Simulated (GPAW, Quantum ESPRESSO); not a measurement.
# Near-edge structure at the Al K edge of AlWO4 (Cmmm)

Aim: the Al K edge of AlWO4 (Cmmm) by two routes, a Lanczos recursion (XSpectra) and a sum over empty bands (GPAW), to see which features are robust.

Method: core-hole supercells, plane-wave PAW LDA, without spin-orbit coupling (first program; GPAW 26.7.0 follows as the second), in Quantum ESPRESSO 7.5.

## (1) Starting point

Symmetry: Cmmm, No. 65, orthorhombic system. The conventional cell has a = 6.343 Å, b = 6.643 Å, c = 2.822 Å, α = 90.00°, β = 90.00°, γ = 90.00°. W has 6 O at 1.91 to 2.01 Å nearest. Al has 6 O at 1.89 Å nearest. O has 1 Al at 1.89 Å and 2 W at 2.01 Å nearest. O has 2 Al at 1.89 Å and 1 W at 1.91 Å nearest. Farther neighbours and most contacts between anions are not listed.

## (2) The field without a hole (Quantum ESPRESSO)

The ground state comes first: it tells whether the system has a gap, which decides how the excited electron is treated.

The PAW data sets are made with ld1.x, with reconstruction data.

File scf.in:

```
&control
   calculation='scf', prefix='x', pseudo_dir='../pp', outdir='tmp', tprnfor=.true.
/
&system
   ibrav=0, nat=6, ntyp=3, nbnd=25
   ecutwfc=50, ecutrho=410
   occupations='smearing', smearing='mv', degauss=0.015
/
&electrons
   conv_thr=6.0e-08, electron_maxstep=120
   mixing_beta=0.5
/
ATOMIC_SPECIES
W 1.0 W.lda-spn-kjpaw.UPF
Al3 1.0 Al.lda-nl-kjpaw.UPF
O 1.0 O.lda-n-kjpaw.UPF
CELL_PARAMETERS angstrom
  3.17173431 -3.32172528 0.00000000
  3.17173431 3.32172528 0.00000000
  0.00000000 0.00000000 2.82216346
ATOMIC_POSITIONS crystal
W    0.00000000 0.00000000 0.50000000
Al3  0.50000000 0.50000000 0.00000000
O    0.21529261 0.78470739 0.00000000
O    0.78470739 0.21529261 0.00000000
O    0.69829635 0.69829635 0.50000000
O    0.30170365 0.30170365 0.50000000
K_POINTS automatic
6 6 9 0 0 0
```

Launch:

```sh
$ OMP_NUM_THREADS=1 mpirun --oversubscribe --bind-to none -np 4 pw.x -nk 4 -in scf.in > scf.out
```

Output:

```text
     [... banner and references ...]
using ibrav=0 with symmetry is DISCOURAGED, use correct ibrav instead

     G-vector sticks info
     --------------------

     Using Slab Decomposition

     bravais-lattice index     =            0
     lattice parameter (alat)  =       8.6791  a.u.
     unit-cell volume          =     401.3001 (a.u.)^3
     number of atoms/cell      =            6
     number of atomic types    =            3
     number of electrons       =        41.00
     number of Kohn-Sham states=           25
     kinetic-energy cutoff     =      50.0000  Ry
     charge density cutoff     =     410.0000  Ry
     scf convergence threshold =      6.0E-08
     mixing beta               =       0.5000
     number of iterations used =            8  plain     mixing
     Exchange-correlation= SLA  PZ   NOGX NOGC
                           (   1   1   0   0   0   0   0)

     celldm(1)=   8.679123  celldm(2)=   0.000000  celldm(3)=   0.000000
     celldm(4)=   0.000000  celldm(5)=   0.000000  celldm(6)=   0.000000

     crystal axes: (cart. coord. in units of alat)
               a(1) = (   0.690589  -0.723247   0.000000 )
               a(2) = (   0.690589   0.723247   0.000000 )
               a(3) = (   0.000000   0.000000   0.614476 )

     reciprocal axes: (cart. coord. in units 2 pi/alat)
               b(1) = (  0.724019 -0.691327  0.000000 )
               b(2) = (  0.724019  0.691327 -0.000000 )
               b(3) = ( -0.000000  0.000000  1.627402 )

     ../pp/W.lda-spn-kjpaw.UPF
     Pseudo is Projector augmented-wave + core cor, Zval = 14.0
     Shape of augmentation charge: PSQ
     Using radial grid of 1273 points,  6 beta functions with:
                l(1) =   0
                l(2) =   0
                l(3) =   1
                l(4) =   1
                l(5) =   2
                l(6) =   2
     Q(r) pseudized with 0 coefficients

     PseudoPot. #2 for Al:     Pseudo is Projector augmented-wave + core cor, Zval =  3.0

     ../pp/O.lda-n-kjpaw.UPF
     Pseudo is Projector augmented-wave + core cor, Zval =  6.0
     Shape of augmentation charge: PSQ
     Using radial grid of 1095 points,  4 beta functions with:
                l(1) =   0
                l(2) =   0
                l(3) =   1
                l(4) =   1
     Q(r) pseudized with 0 coefficients

     atomic species   valence    mass     pseudopotential
     W                14.00     1.00000     W ( 1.00)
     Al3               3.00     1.00000     Al( 1.00)
     O                 6.00     1.00000     O ( 1.00)

      8 Sym. Ops., with inversion, found

   Cartesian axes

     site n.     atom                  positions (alat units)
         1        W      tau(   1) = (   0.0000000   0.0000000   0.3072382  )
         2        Al3    tau(   2) = (   0.6905893   0.0000000   0.0000000  )
         3        O      tau(   3) = (   0.6905893   0.4118276   0.0000000  )
         4        O      tau(   4) = (   0.6905893  -0.4118276   0.0000000  )
         5        O      tau(   5) = (   0.9644719  -0.0000000   0.3072382  )
         6        O      tau(   6) = (   0.4167066   0.0000000   0.3072382  )

     number of k points=    65  Marzari-Vanderbilt smearing, width (Ry)=  0.0150
                       cart. coord. in units 2pi/alat
        k(    1) = (   0.0000000   0.0000000   0.0000000), wk =   0.0061728
        k(    2) = (   0.0000000   0.0000000   0.1808224), wk =   0.0123457
        k(    3) = (   0.0000000   0.0000000   0.3616449), wk =   0.0123457
        k(    4) = (   0.0000000   0.0000000   0.5424673), wk =   0.0123457
        k(    5) = (   0.0000000   0.0000000   0.7232897), wk =   0.0123457
[...]
k(   63) = (  -0.7240194   0.0000000   0.3616449), wk =   0.0123457
        k(   64) = (  -0.7240194   0.0000000   0.5424673), wk =   0.0123457
        k(   65) = (  -0.7240194   0.0000000   0.7232897), wk =   0.0123457

[...]
iteration # 13     ecut=    50.00 Ry     beta= 0.50
     Davidson diagonalization with overlap
     ethr =  4.16E-10,  avg # of iterations =  3.9

     End of self-consistent calculation

          k = 0.0000 0.0000 0.0000 (  2403 PWs)   bands (ev):

   -64.5432 -29.0033 -28.5758 -28.3766  -9.4966  -7.5848  -7.1585  -7.0907
     1.8428   3.8371   3.8992   5.1561   5.4081   6.7340   6.9640   7.1523
     8.6565   8.8358   8.8662   9.6860   9.9861  13.0343  13.3398  15.8333
    16.7169

          k = 0.0000 0.0000 0.1808 (  2402 PWs)   bands (ev):

   -64.5382 -28.9949 -28.5586 -28.4727  -9.3560  -7.5112  -7.2399  -7.0396
     2.0269   3.9988   4.0401   4.4898   6.2125   6.4177   6.4213   7.0160
[...]
16.5397

          k = 0.0000 0.0000 0.3616 (  2384 PWs)   bands (ev):

[...]
17.8653

          k = 0.0000 0.0000 0.5425 (  2404 PWs)   bands (ev):

[...]
17.0412

          k = 0.0000 0.0000 0.7233 (  2404 PWs)   bands (ev):

[...]
17.4669

[...]
k =-0.3620-0.3457 0.0000 (  2372 PWs)   bands (ev):

[...]
k =-0.3620-0.3457 0.1808 (  2394 PWs)   bands (ev):

[...]
k =-0.3620-0.3457 0.3616 (  2396 PWs)   bands (ev):

[...]
k =-0.3620-0.3457 0.5425 (  2400 PWs)   bands (ev):

[...]
k =-0.3620-0.3457 0.7233 (  2398 PWs)   bands (ev):

[...]
k = 0.0000-0.2304 0.0000 (  2396 PWs)   bands (ev):

[...]
k = 0.0000-0.2304 0.1808 (  2394 PWs)   bands (ev):

[...]
k = 0.0000-0.2304 0.3616 (  2402 PWs)   bands (ev):

[...]
k = 0.0000-0.2304 0.5425 (  2391 PWs)   bands (ev):

[...]
k = 0.0000-0.2304 0.7233 (  2404 PWs)   bands (ev):

[...]
k = 0.4827 0.0000 0.3616 (  2386 PWs)   bands (ev):

[...]
k = 0.4827 0.0000 0.5425 (  2408 PWs)   bands (ev):

[...]
k = 0.4827 0.0000 0.7233 (  2413 PWs)   bands (ev):

[...]
k =-0.0000-0.4609 0.3616 (  2395 PWs)   bands (ev):

[...]
k =-0.0000-0.4609 0.5425 (  2417 PWs)   bands (ev):

[...]
k =-0.0000-0.4609 0.7233 (  2405 PWs)   bands (ev):

[...]
k =-0.7240 0.0000 0.0000 (  2372 PWs)   bands (ev):

[...]
k =-0.7240 0.0000 0.1808 (  2392 PWs)   bands (ev):

[...]
k =-0.7240 0.0000 0.3616 (  2412 PWs)   bands (ev):

[...]
16.7569

          k =-0.7240 0.0000 0.5425 (  2414 PWs)   bands (ev):

[...]
17.4422

          k =-0.7240 0.0000 0.7233 (  2404 PWs)   bands (ev):

   -64.5014 -29.1338 -28.9352 -28.4331  -7.9984  -7.9640  -7.0197  -6.7162
     2.8533   2.9934   3.1712   4.3592   4.6079   5.2843   7.3482   7.4590
     7.8166   8.3169   8.3424   8.8653  11.6778  12.4185  14.2628  17.1872
    17.9104

     the Fermi energy is    11.7729 ev

!    total energy              =    -942.60414864 Ry
     total all-electron energy =    -33349.990811 Ry
     estimated scf accuracy    <       0.00000001 Ry
     smearing contrib. (-TS)   =      -0.00137841 Ry
     internal energy E=F+TS    =    -942.60277023 Ry

     The total energy is F=E-TS. E is the sum of the following terms:
     one-electron contribution =     -74.69121650 Ry
     hartree contribution      =      63.66145521 Ry
     xc contribution           =     -72.09609716 Ry
     ewald contribution        =    -204.65702537 Ry
     one-center paw contrib.   =    -654.81988641 Ry

     convergence has been achieved in  13 iterations

     Forces acting on atoms (cartesian axes, Ry/au):

     atom    1 type  1   force =     0.00000000    0.00000000    0.00000000
     atom    2 type  2   force =     0.00000000    0.00000000    0.00000000
     atom    3 type  3   force =     0.00000000    0.02261694    0.00000000
     atom    4 type  3   force =     0.00000000   -0.02261694    0.00000000
     atom    5 type  3   force =     0.02018043    0.00000000    0.00000000
     atom    6 type  3   force =    -0.02018043   -0.00000000    0.00000000

     Total force =     0.042867     Total SCF correction =     0.000462

     XML data file, charge density, pseudopotentials, collected wavefunctions

=------------------------------------------------------------------------------=
   JOB DONE.
=------------------------------------------------------------------------------=
```

It took 25 s on 4 MPI ranks of Arm Neoverse V1, shared host; peak memory 0.14 GiB; 99 s of CPU time.

Absorbing atoms carry a label of their own (element plus a letter or digit), as the spectrum program needs them as separate species.

The mesh shows no gap, so the system is treated as a metal and the core electron is put at the Fermi level (neutral cell).

## (3) Spectrum without a core hole, Al atom 2 (Quantum ESPRESSO)

Without a hole the spectrum is the empty density of states of the right symmetry on the absorber, weighted by matrix elements. It needs only the small cell and serves as the baseline.

The absorber has 6 O at 1.89 Å (octahedral, site symmetry mmm).

File xspectra.in:

```
&input_xspectra
   calculation='xanes_dipole', edge='K'
   prefix='x', outdir='tmp', xiabs=2, xe0=11.7729
   xonly_plot=.false., x_save_file='xanes.sav'
   xniter=3000, xcheck_conv=20, xerror=0.005
   xcoordcrys=.false., xepsilon(1)=1, xepsilon(2)=0, xepsilon(3)=0
/
&plot
   xnepoint=413, xemin=-10, xemax=45, terminator=.true., cut_occ_states=.true.
   xgamma=0.4
/
&pseudos
   filecore='../Al.wfc'
/
&cut_occ
   cut_desmooth=0.1, cut_stepl=0.05, cut_stepu=0.05, cut_ierror=1e-5
/
7 7 10 0 0 0
```

Launch:

```sh
$ OMP_NUM_THREADS=1 mpirun --oversubscribe --bind-to none -np 4 xspectra.x -nk 4 -in xspectra.in > xspectra.out
```

Output:

```text
     [... banner and references ...]
Reading input_file

     calculation: xanes_dipole

     xepsilon  [cartesian coordinates]:   1.000000   0.000000   0.000000

     xonly_plot: FALSE
        => complete calculation: Lanczos + spectrum plot

     filecore (core-wavefunction file): ../Al.wfc

     main plot parameters:
        cut_occ_states: TRUE
        gamma_mode:  constant
        -> using xgamma [eV]:  0.40
        xemin [eV]: -10.00
        xemax [eV]:  45.00
        xnepoint:  413
        xe0 [eV]:  11.772900 (energy zero read in input file)

[...]
Results of STEP 1 successfully written in x_save_file
     x_save_file name:
     ->  xanes.sav
     x_save_file version:  2

     ... End STEP 1 ...

     ... Begin STEP 2 ...

     The spectrum is calculated using the following parameters:
        xe0 [eV]:   11.7729
        the occupied states are elimintate from the spectrum
        xemin [eV]: -10.00
        xemax [eV]:  45.00
        xnepoint:  413
        constant broadening parameter [eV]:    0.400
        Core level energy [eV]:  -1559.
         (from electron binding energy of neutral atoms in X-ray data booklet)

     Cross-section successfully written in xanes.dat

     ... End STEP 2 ...

                                END JOB XSpectra
```

The job ended after 3 min (4 MPI ranks; peak memory 0.11 GiB).

The Al K spectrum, Al atom 2, no core hole (energy from the energy zero of the input (xe0, at the border of filled and empty states); intensity scaled to a mean of 1 over the first 20 eV; the points at xe0, where the cut of filled states can leave a spike, are interpolated; polarised curves are means over the symmetry-equivalent atoms):

```tsv
E (eV)	isotropic	ε ∥ x	ε ∥ y	ε ∥ z
-2.0	0.02	0.02	0.02	0.02
-1.5	0.02	0.02	0.02	0.02
-1.0	0.03	0.03	0.02	0.03
-0.5	0.04	0.05	0.03	0.04
0.0	0.08	0.11	0.04	0.07
0.5	0.12	0.15	0.08	0.13
1.0	0.14	0.12	0.10	0.19
1.5	0.09	0.07	0.08	0.11
2.0	0.07	0.06	0.08	0.06
2.5	0.05	0.05	0.06	0.05
3.0	0.05	0.05	0.06	0.05
3.5	0.06	0.05	0.07	0.06
4.0	0.08	0.06	0.10	0.09
4.5	0.14	0.07	0.18	0.17
5.0	0.23	0.09	0.35	0.25
5.5	0.28	0.12	0.43	0.31
6.0	0.27	0.18	0.29	0.33
6.5	0.27	0.35	0.20	0.25
7.0	0.37	0.71	0.19	0.21
7.5	0.52	1.06	0.25	0.25
8.0	0.52	0.86	0.37	0.34
8.5	0.53	0.77	0.44	0.37
9.0	0.51	0.72	0.42	0.38
9.5	0.62	0.66	0.58	0.61
10.0	0.86	0.95	0.77	0.85
10.5	1.03	1.30	0.93	0.85
11.0	1.16	1.43	1.16	0.88
11.5	1.50	1.74	1.71	1.03
12.0	2.19	2.40	2.79	1.36
12.5	2.88	3.34	3.68	1.62
13.0	2.81	2.73	3.71	1.99
13.5	2.64	1.93	2.89	3.09
14.0	2.91	1.60	2.13	5.00
14.5	2.71	1.41	1.52	5.21
15.0	2.19	1.58	1.17	3.83
15.5	1.71	1.65	1.21	2.26
16.0	1.35	1.56	1.32	1.17
16.5	1.32	1.54	1.66	0.76
17.0	1.25	1.39	1.70	0.66
17.5	1.14	1.24	1.53	0.65
18.0	1.12	1.31	1.33	0.74
18.5	1.32	1.50	1.56	0.91
19.0	1.33	1.32	1.59	1.07
19.5	1.20	1.09	1.37	1.16
20.0	1.13	0.80	1.07	1.51
20.5	1.06	0.67	0.84	1.67
21.0	0.92	0.60	0.83	1.33
21.5	0.73	0.66	0.69	0.85
22.0	0.71	0.71	0.60	0.81
22.5	0.65	0.78	0.49	0.69
23.0	0.58	0.84	0.42	0.48
23.5	0.51	0.71	0.44	0.38
24.0	0.47	0.55	0.44	0.40
24.5	0.47	0.57	0.44	0.40
25.0	0.44	0.53	0.42	0.36
25.5	0.44	0.48	0.45	0.39
26.0	0.53	0.56	0.53	0.50
26.5	0.57	0.56	0.54	0.60
27.0	0.57	0.61	0.54	0.55
27.5	0.56	0.58	0.55	0.55
28.0	0.57	0.53	0.63	0.54
28.5	0.65	0.58	0.85	0.53
29.0	0.78	0.68	1.06	0.60
29.5	0.86	0.72	1.12	0.74
30.0	0.99	0.94	1.25	0.79
30.5	1.07	1.13	1.19	0.89
31.0	1.06	1.13	1.08	0.96
31.5	1.10	1.20	0.95	1.16
32.0	1.08	1.17	0.83	1.23
```

Main maxima below 24 eV (height): 0.8 eV (0.14), 12.7 eV (2.92), 14.0 eV (2.92) and 18.7 eV (1.37). A K edge sees empty p states on the absorber.

## (4) Another broadening

The final state's lifetime shortens with energy, so measured features broaden above the edge; the saved Lanczos coefficients are redrawn with a width that grows.

File xspectra_plot.in:

```
&input_xspectra
   calculation='xanes_dipole', edge='K'
   prefix='x', outdir='tmp', xiabs=2, xe0=11.7729
   xonly_plot=.true., x_save_file='xanes.sav'
   xniter=3000, xcheck_conv=20, xerror=0.005
   xcoordcrys=.false., xepsilon(1)=1, xepsilon(2)=0, xepsilon(3)=0
/
&plot
   xnepoint=413, xemin=-10, xemax=45, terminator=.true., cut_occ_states=.true.
   gamma_mode='variable', gamma_energy(1)=4, gamma_energy(2)=25, gamma_value(1)=0.3, gamma_value(2)=2.5
/
&pseudos
   filecore='../Al.wfc'
/
&cut_occ
   cut_desmooth=0.1, cut_stepl=0.05, cut_stepu=0.05, cut_ierror=1e-5
/
7 7 10 0 0 0
```

Launch:

```sh
$ OMP_NUM_THREADS=1 xspectra.x -in xspectra_plot.in > xspectra_plot.out
```

Output:

```text
     [... banner and references ...]
Reading input_file
     -------------------------------------------------------------------------

     calculation: xanes_dipole

     xonly_plot: TRUE
        => only the spectrum plot

     main plot parameters:
        cut_occ_states: TRUE
        gamma_mode:  variable
        -> first, constant up to point ( 4.00, 0.30) [eV]
        -> then, linear up to point (25.00, 2.50) [eV]
        -> finally, constant up to xemax
        xemin [eV]: -10.00
        xemax [eV]:  45.00
        xnepoint:  413
[...]
xemin [eV]: -10.00
        xemax [eV]:  45.00
        xnepoint:  413
        energy-dependent broadening parameter:
         -> first, constant up to point ( 4.00, 0.30) [eV]
         -> then, linear up to point (25.00, 2.50) [eV]
         -> finally, constant up to xemax
        Core level energy [eV]:  -1559.
         (from electron binding energy of neutral atoms in X-ray data booklet)

     Cross-section successfully written in xanes.dat

     -------------------------------------------------------------------------
                                END JOB XSpectra
     -------------------------------------------------------------------------
[key lines of the parts left out:]
Fermi level [eV]:  12.1321
```

Elapsed: 17 s, on 1 MPI rank; peak memory 0.06 GiB.

With a Lorentzian half width 0.3 eV up to 4 eV, rising linearly to 2.5 eV at 25 eV, the maxima are 0.8 eV (0.17) and 13.4 eV (2.40).

## (5) Reference energy of the supercell (Quantum ESPRESSO)

The photon energy needs a difference of total energies, so the cell and mesh of the coming hole run are first run without a hole.

File scf.in:

```
&control
   calculation='scf', prefix='x', pseudo_dir='../pp', outdir='tmp', tprnfor=.true.
/
&system
   ibrav=0, nat=30, ntyp=3, nbnd=127
   ecutwfc=50, ecutrho=410
   occupations='smearing', smearing='mv', degauss=0.015
/
&electrons
   conv_thr=3.0e-07, electron_maxstep=120
   mixing_beta=0.5
/
ATOMIC_SPECIES
W 1.0 W.lda-spn-kjpaw.UPF
Al 1.0 Al.lda-nl-kjpaw.UPF
O 1.0 O.lda-n-kjpaw.UPF
CELL_PARAMETERS angstrom
  0.00000000 6.64345056 0.00000000
  -6.34346862 0.00000000 2.82216346
  3.17173431 -3.32172528 5.64432692
ATOMIC_POSITIONS crystal
W    0.10000000 0.10000000 0.20000000
W    0.30000000 0.30000000 0.60000000
W    0.70000000 0.70000000 0.40000000
W    0.50000000 0.50000000 0.00000000
W    0.90000000 0.90000000 0.80000000
Al   0.10000000 0.60000000 0.20000000
Al   0.30000000 0.80000000 0.60000000
Al   0.70000000 0.20000000 0.40000000
Al   0.50000000 0.00000000 0.00000000
Al   0.90000000 0.40000000 0.80000000
O    0.38470739 0.60000000 0.20000000
O    0.58470739 0.80000000 0.60000000
O    0.98470739 0.20000000 0.40000000
O    0.78470739 0.00000000 0.00000000
O    0.18470739 0.40000000 0.80000000
O    0.81529261 0.60000000 0.20000000
O    0.01529261 0.80000000 0.60000000
O    0.41529261 0.20000000 0.40000000
O    0.21529261 0.00000000 0.00000000
O    0.61529261 0.40000000 0.80000000
O    0.23965927 0.54136292 0.47931854
O    0.43965927 0.74136292 0.87931854
O    0.83965927 0.14136292 0.67931854
O    0.63965927 0.94136292 0.27931854
O    0.03965927 0.34136292 0.07931854
O    0.16034073 0.85863708 0.32068146
O    0.36034073 0.05863708 0.72068146
O    0.76034073 0.45863708 0.52068146
O    0.56034073 0.25863708 0.12068146
O    0.96034073 0.65863708 0.92068146
K_POINTS automatic
4 4 4 0 0 0
```

Launch:

```sh
$ OMP_NUM_THREADS=1 mpirun --oversubscribe --bind-to none -np 4 pw.x -nk 4 -in scf.in > scf.out
```

Output:

```text
     [... banner and references ...]
[banner, memory and clock lines left out]
Found identity + (  0.2000  0.2000  0.4000) symmetry
     This is a supercell, fractional translations are disabled
     using ibrav=0 with symmetry is DISCOURAGED, use correct ibrav instead

     G-vector sticks info

     bravais-lattice index     =            0
     lattice parameter (alat)  =      12.5543  a.u.
     unit-cell volume          =    2006.5005 (a.u.)^3
[...]
atom    1 type  1   force =    -0.00001183    0.00000000    0.00002078
     atom    2 type  1   force =    -0.00000951    0.00000000   -0.00000274
     atom    3 type  1   force =     0.00000951    0.00000000    0.00000274
[...]
atom   29 type  3   force =    -0.02021382    0.00000000   -0.00000310
     atom   30 type  3   force =    -0.02024482    0.00000000   -0.00000252

     Total force =     0.093366     Total SCF correction =     0.000274

     XML data file, charge density, pseudopotentials, collected wavefunctions
[key lines of the parts left out:]
!    total energy              =   -4713.03018863 Ry
the Fermi energy is    11.7877 ev
convergence has been achieved in  18 iterations
```

It took 9.3 min on 4 MPI ranks; peak memory 0.61 GiB; 37 min of CPU time.

Reference energy: -2268748.832 eV with the cores included.

(Continued in part 2 of 5.)

[Banner, clock and machine lines of the logs are left out without a mark of their own.]

[Logs are printed without paths, hosts, clocks, repeated set-up lines and the standing remarks that a program may print on its own settings, such as how far it seeks lower states.]

[Hosts, paths, dates, database ids (printed as entryN), source tags and the programs' standing remarks are cut or masked in the printed files.]

[Lists of maxima count a maximum above −3 eV only where it reaches 4 % of the highest in the window and stands out from its surroundings by 2 % of it (1.5 % where it reaches 55 %); shoulders and weaker maxima are passed over, and of the rest the first, up to two pre-edge ones and the few strongest are named.]
